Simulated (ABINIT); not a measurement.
## Quasiparticle gap of P2Ru (Pnnm) in ABINIT

Wanted: ground state, empty states, screening and self-energy for P2Ru (Pnnm).

Calculated with ABINIT 10.8.3; LDA and many-body steps on it, plane waves.

## (1) Set-up

Symmetry: Pnnm, No. 58, orthorhombic system. The conventional cell has a = 5.117 Å, b = 5.891 Å, c = 2.871 Å, α = 90.00°, β = 90.00°, γ = 90.00°. P has 1 P at 2.23 Å and 3 Ru at 2.35 to 2.37 Å nearest. Nearest to Ru lie 6 P at 2.35 to 2.37 Å. Farther neighbours are not listed.

As a file:

```cif
data_structure
_symmetry_space_group_name_H-M 'Pnnm'
_symmetry_Int_Tables_number 58
_cell_length_a 5.1169
_cell_length_b 5.8915
_cell_length_c 2.8709
_cell_angle_alpha 90.000
_cell_angle_beta 90.000
_cell_angle_gamma 90.000
_cell_volume 86.55
loop_
_atom_site_label
_atom_site_type_symbol
_atom_site_symmetry_multiplicity
_atom_site_Wyckoff_symbol
_atom_site_fract_x
_atom_site_fract_y
_atom_site_fract_z
_atom_site_occupancy
P1 P 4 g 0.16170 0.37270 0.00000 1
Ru1 Ru 2 a 0.00000 0.00000 0.00000 1
```

The cell and positions come from the Crystallography Open Database and are kept as given unless a step says otherwise.

## (2) Ground state

This step: ABINIT 10.8.3; DFT, LDA, plane waves, norm-conserving pseudopotentials.

The ground-state density comes first.

run.abi

```
acell 3*1.0 Angstrom
rprim 
  5.116900000000 0.000000000000 0.000000000000
  0.000000000000 5.891500000000 0.000000000000
  0.000000000000 0.000000000000 2.870900000000
ntypat 2
znucl 15 44
natom 6
typat 1 1 1 1 2 2
xred 
  0.161700000000 0.372700000000 0.000000000000
  0.838300000000 0.627300000000 0.000000000000
  0.661700000000 0.127300000000 0.500000000000
  0.338300000000 0.872700000000 0.500000000000
  0.000000000000 -0.000000000000 0.000000000000
  0.500000000000 0.500000000000 0.500000000000
pp_dirpath "pseudos"
pseudos "P.upf, Ru.upf"
ecut 40
ngkpt 4 4 8
nshiftk 1
shiftk 0 0 0
kptopt 1
chksymbreak 0
nband 33
occopt 1
tolvrs 1e-10
nstep 60
prtwf 0
optforces 0
optstress 0
indata_prefix "in"
outdata_prefix "out"
tmpdata_prefix "tmp"
```

Command:

```bash
$ OMP_NUM_THREADS=1 mpirun -n 8 abinit run.abi > log
```

Numbers of over 12 decimals in the logs are rounded to 6 here.

The log of the run:

```text
.Version 10.8.3 of ABINIT. v10.8.2 released Aug 2026.

 Symmetries : space group Pn n m (# 58); Bravais oP (primitive ortho.)
================================================================================
 Values of the parameters that define the memory need of the present run
     intxc =       0    ionmov =       0      iscf =       7    lmnmax =       6
     lnmax =       6     mgfft =      64  mpssoang =       3    mqgrid =    3170
     natom =       6  nloc_mem =       1    nspden =       1   nspinor =       1
    nsppol =       1      nsym =       8    n1xccc =    2501    ntypat =       2
    occopt =       1   xclevel =       1
-    mband =          33        mffmem =           1         mkmem =           6
       mpw =        7082          nfft =      122880          nkpt =          45
================================================================================
  Rough estimation (10% accuracy) of disk space for files :
================================================================================

--------------------------------------------------------------------------------
------------- Echo of variables that govern the present computation ------------
--------------------------------------------------------------------------------
 -outvars: echo values of preprocessed input variables --------
            acell      1.8897261259E+00  1.8897261259E+00  1.8897261259E+00 Bohr

      chksymbreak           0
             ecut      4.00000000E+01 Hartree
-          fftalg         312

              ixc       -1012
              kpt      0.00000000E+00  0.00000000E+00  0.00000000E+00
                       2.50000000E-01  0.00000000E+00  0.00000000E+00
                       5.00000000E-01  0.00000000E+00  0.00000000E+00
                       0.00000000E+00  2.50000000E-01  0.00000000E+00
                       2.50000000E-01  2.50000000E-01  0.00000000E+00
                       5.00000000E-01  2.50000000E-01  0.00000000E+00
                       0.00000000E+00  5.00000000E-01  0.00000000E+00
                       2.50000000E-01  5.00000000E-01  0.00000000E+00
                       5.00000000E-01  5.00000000E-01  0.00000000E+00
   [... 34 further rows ...]
                       2.50000000E-01  5.00000000E-01  5.00000000E-01
                       5.00000000E-01  5.00000000E-01  5.00000000E-01
         kptrlatt        4    0    0      0    4    0      0    0    8
          kptrlen      3.86781585E+01
P           mkmem           6
            natom           6
            nband          33
            ngfft          60      64      32
             nkpt          45
            nstep          60
             nsym           8
           ntypat           2
              occ      2.000000  2.000000  2.000000  2.000000  2.000000  2.000000
                       2.000000  2.000000  2.000000  2.000000  2.000000  2.000000
                       2.000000  2.000000  2.000000  2.000000  2.000000  2.000000
                       2.000000  2.000000  2.000000  2.000000  2.000000  2.000000
                       2.000000  2.000000  0.000000  0.000000  0.000000  0.000000
[...]
optforces           0
        optstress           0
            prtwf           0
            rprim      5.1169000000E+00  0.0000000000E+00  0.0000000000E+00
[...]
spgroup          58

           tolvrs      1.00000000E-10

             xred      1.6170000000E-01  3.7270000000E-01  0.0000000000E+00
[...]
znucl       15.00000   44.00000

================================================================================

 chkinp: Checking input parameters for consistency.

================================================================================
== DATASET  1 ==================================================================
-   mpi_nproc: 8, omp_nthreads: 1 (-1 if OMP is not activated)

--- !DatasetInfo
iteration_state: {dtset: 1, }
dimensions: {natom: 6, nkpt: 45, mband: 33, nsppol: 1, nspinor: 1, nspden: 1, mpw: 7082, }
cutoff_energies: {ecut:  40.0, pawecutdg:  -1.0, }
electrons: {nelect:   5.20000000E+01, charge:   0.00000000E+00, occopt:   1.00000000E+00, tsmear:   1.00000000E-02, }

 Real(R)+Recip(G) space primitive vectors, cartesian coordinates (Bohr,Bohr^-1):
 R(1)=  9.6695396  0.0000000  0.0000000  G(1)=  0.1034175  0.0000000  0.0000000
 R(2)=  0.0000000 11.1333215  0.0000000  G(2)=  0.0000000  0.0898205  0.0000000
 R(3)=  0.0000000  0.0000000  5.4252147  G(3)=  0.0000000  0.0000000  0.1843245
 Unit cell volume ucvol=  5.8404657E+02 bohr^3
 Angles (23,13,12)=  9.00000000E+01  9.00000000E+01  9.00000000E+01 degrees

 getcut: wavevector=  0.0000  0.0000  0.0000  ngfft=  60  64  32
         ecut(hartree)=     40.000   => boxcut(ratio)=   2.01911

--- Pseudopotential description ------------------------------------------------
- P Generated using ONCVPSP code by D. R. Hamann
- 15.00000   5.00000  180309                  znucl, zion, pspdat
12 -1012 2 -1 1298                            pspcod,pspxc,lmax,lloc,mmax
     nproj     2     2     2
  pspatm : epsatm=    7.03163270
         --- l  ekb(1:nproj) -->
[...]
pspatm: atomic psp has been read  and splines computed

- Ru Generated using ONCVPSP code by D. R. Hamann
- 44.00000  16.00000  180309                  znucl, zion, pspdat
12 -1012 2 -1 1548                            pspcod,pspxc,lmax,lloc,mmax
     nproj     2     2     2
  pspatm : epsatm=   20.30498890
         --- l  ekb(1:nproj) -->
[...]
pspatm: atomic psp has been read  and splines computed

   3.57429845E+03                                ecore*ucvol(ha*bohr**3)
--------------------------------------------------------------------------------

_setup2: Arith. and geom. avg. npw (full set) are    7057.367    7057.361

================================================================================

--- !BeginCycle
iteration_state: {dtset: 1, }
solver: {iscf: 7, nstep: 60, nline: 4, wfoptalg: 0, }
tolerances: {tolvrs: 1.00E-10, }

     iter   Etot(hartree)      deltaE(h)  residm     vres2
 ETOT  1  -229.69447762610    -2.297E+02 9.023E-02 1.502E+03
 ETOT  2  -228.20661090500     1.488E+00 6.776E-02 1.113E+04
 ETOT  3  -230.20997366728    -2.003E+00 7.383E-03 1.758E+02
 ETOT  4  -230.24010816391    -3.013E-02 5.804E-03 2.348E+00
 ETOT  5  -230.24037744924    -2.693E-04 1.028E-03 9.686E-01
 ETOT  6  -230.24052638893    -1.489E-04 8.248E-04 2.054E-02
 ETOT  7  -230.24053100110    -4.612E-06 5.496E-04 2.063E-04
 ETOT  8  -230.24053102460    -2.349E-08 1.286E-03 3.393E-05
 ETOT  9  -230.24053102956    -4.958E-09 7.647E-04 4.250E-07
 ETOT 10  -230.24053102962    -6.230E-11 1.466E-03 2.076E-09
 ETOT 11  -230.24053102962    -4.860E-12 6.276E-04 3.101E-10
 ETOT 12  -230.24053102962     2.444E-12 1.011E-03 4.274E-13

 At SCF step   12       vres2   =  4.27E-13 < tolvrs=  1.00E-10 =>converged.

--- !ResultsGS
iteration_state: {dtset: 1, }
comment   : Summary of ground state results
lattice_vectors:
- [  9.6695396,   0.0000000,   0.0000000, ]
- [  0.0000000,  11.1333215,   0.0000000, ]
- [  0.0000000,   0.0000000,   5.4252147, ]
lattice_lengths: [   9.66954,   11.13332,    5.42521, ]
lattice_angles: [ 90.000,  90.000,  90.000, ] # degrees, (23, 13, 12)
lattice_volume:   5.8404657E+02
convergence: {deltae:  2.444E-12, res2:  4.274E-13, residm:  1.011E-03, diffor:  0.000E+00, }
etotal    :  -2.30240531E+02
entropy   :   0.00000000E+00
fermie    :   3.85960023E-01
cartesian_stress_tensor: null
pressure_GPa: null
xred      :
- [  1.6170E-01,   3.7270E-01,   0.0000E+00,  P]
- [  8.3830E-01,   6.2730E-01,   0.0000E+00,  P]
- [  6.6170E-01,   1.2730E-01,   5.0000E-01,  P]
- [  3.3830E-01,   8.7270E-01,   5.0000E-01,  P]
- [  0.0000E+00,   0.0000E+00,   0.0000E+00, Ru]
- [  5.0000E-01,   5.0000E-01,   5.0000E-01, Ru]
cartesian_forces: null
force_length_stats: {min: null, max: null, mean: null, }

 Integrated electronic density in atomic spheres:
 ------------------------------------------------
 Atom  Sphere_radius  Integrated_density
[...]
================================================================================

 ----iterations are completed or convergence reached----

 Mean square residual over all n,k,spin=   12.066E-07; max=  10.114E-04
 reduced coordinates (array xred) for    6 atoms
[...]
0.838300000000      0.627300000000      0.000000000000
       0.661700000000      0.127300000000      0.500000000000
       0.338300000000      0.872700000000      0.500000000000
       0.000000000000      0.000000000000      0.000000000000
       0.500000000000      0.500000000000      0.500000000000
 rms dE/dt=  0.0000E+00; max dE/dt=  0.0000E+00; dE/dt below (all hartree)
    1       0.000000000000      0.000000000000      0.000000000000
    2       0.000000000000      0.000000000000      0.000000000000
    3       0.000000000000      0.000000000000      0.000000000000
    4       0.000000000000      0.000000000000      0.000000000000
    5       0.000000000000      0.000000000000      0.000000000000
    6       0.000000000000      0.000000000000      0.000000000000

 cartesian coordinates (angstrom) at end:
    1      0.827403     2.195762     0.000000
    2      4.289497     3.695738     0.000000
    3      3.385853     0.749988     1.435450
    4      1.731047     5.141512     1.435450
    5      0.000000     0.000000     0.000000
    6      2.558450     2.945750     1.435450
 length scales=  1.889726125908  1.889726125908  1.889726125908 bohr
              =  1.000000000000  1.000000000000  1.000000000000 angstroms
 prteigrs : about to open file out_EIG
 Fermi (or HOMO) energy (hartree) =   0.38596   Average Vxc (hartree)=  -0.45214
 Eigenvalues (hartree) for nkpt=  45  k points:
 kpt#   1, nband= 33, wtk=  0.00781, kpt=  0.0000  0.0000  0.0000 (reduced coord)
  -2.26663   -2.26661   -1.17258   -1.17244   -1.16671   -1.16667   -1.16095   -1.16069
  -0.12940   -0.05983    0.02919    0.05055    0.14242    0.18296    0.20205    0.23405
   0.24857    0.27797    0.27806    0.30030    0.30917    0.31183    0.34143    0.35529
   0.36643    0.37620    0.44352    0.49904    0.51290    0.53157    0.55938    0.60069
   0.62831
 prteigrs : prtvol=0 or 1, do not print more k-points.

--- !EnergyTerms
iteration_state     : {dtset: 1, }
comment             : Components of total free energy in Hartree
kinetic             :  7.56357490512058E+01
hartree             :  5.42712203063511E+01
xc                  : -4.24696117696704E+01
Ewald energy        : -1.61580760231594E+02
psp_core            :  6.11988601609531E+00
local_psp           : -1.81502982931442E+02
non_local_psp       :  1.92859685294340E+01
total_energy        : -2.30240531029620E+02
total_energy_eV     : -6.26516401932676E+03
band_energy         : -1.53639148956501E+01

== END DATASET(S) ==============================================================
================================================================================

 -outvars: echo values of variables after computation  --------
           etotal     -2.3024053103E+02
            nband          33
             nkpt          45
          spgroup          58
 [... the other variables as echoed above ...]

 Calculation completed.
```

Run time: 31 s. Hardware: 8 MPI ranks of AMD EPYC 9R45, shared host; peak memory 0.9 GiB.

Numbers from this step:

```
total energy               : -6265.1640 eV
gap                        : 0.4607 eV
k of the valence top       : 0, 0.5, 0.5
k of the conduction bottom : 0, 0, 0.25
least direct gap           : 0.9486 eV
```

The gap is indirect, with the least direct gap 0.49 eV higher.

(Continued in part 2 of 3.)

[Paths, hosts, dates, memory and timing lines, banners, echoed tables and standing remarks are left out of the program output.]

[Logs are printed without paths, hosts, clocks, repeated set-up lines and the standing remarks that a program may print on its own settings, such as how far it seeks lower states.]

[Runs of the session that timed out or met a known fault of the program may be left out.]

[Hosts, paths, dates, database ids (printed as entryN), source tags and the programs' standing remarks are cut or masked in the printed files.]

[G0W0 gaps are taken among the corrected bands and points alone; a level outside them can change the order at an edge.]

[Where the unnamed code stands beside ABINIT at settings called matched, ABINIT's density can come from a denser mesh and the files from another edition; pairs whose starting gaps differed by over 0.03 eV were left out, so agreement reads better than it is.]
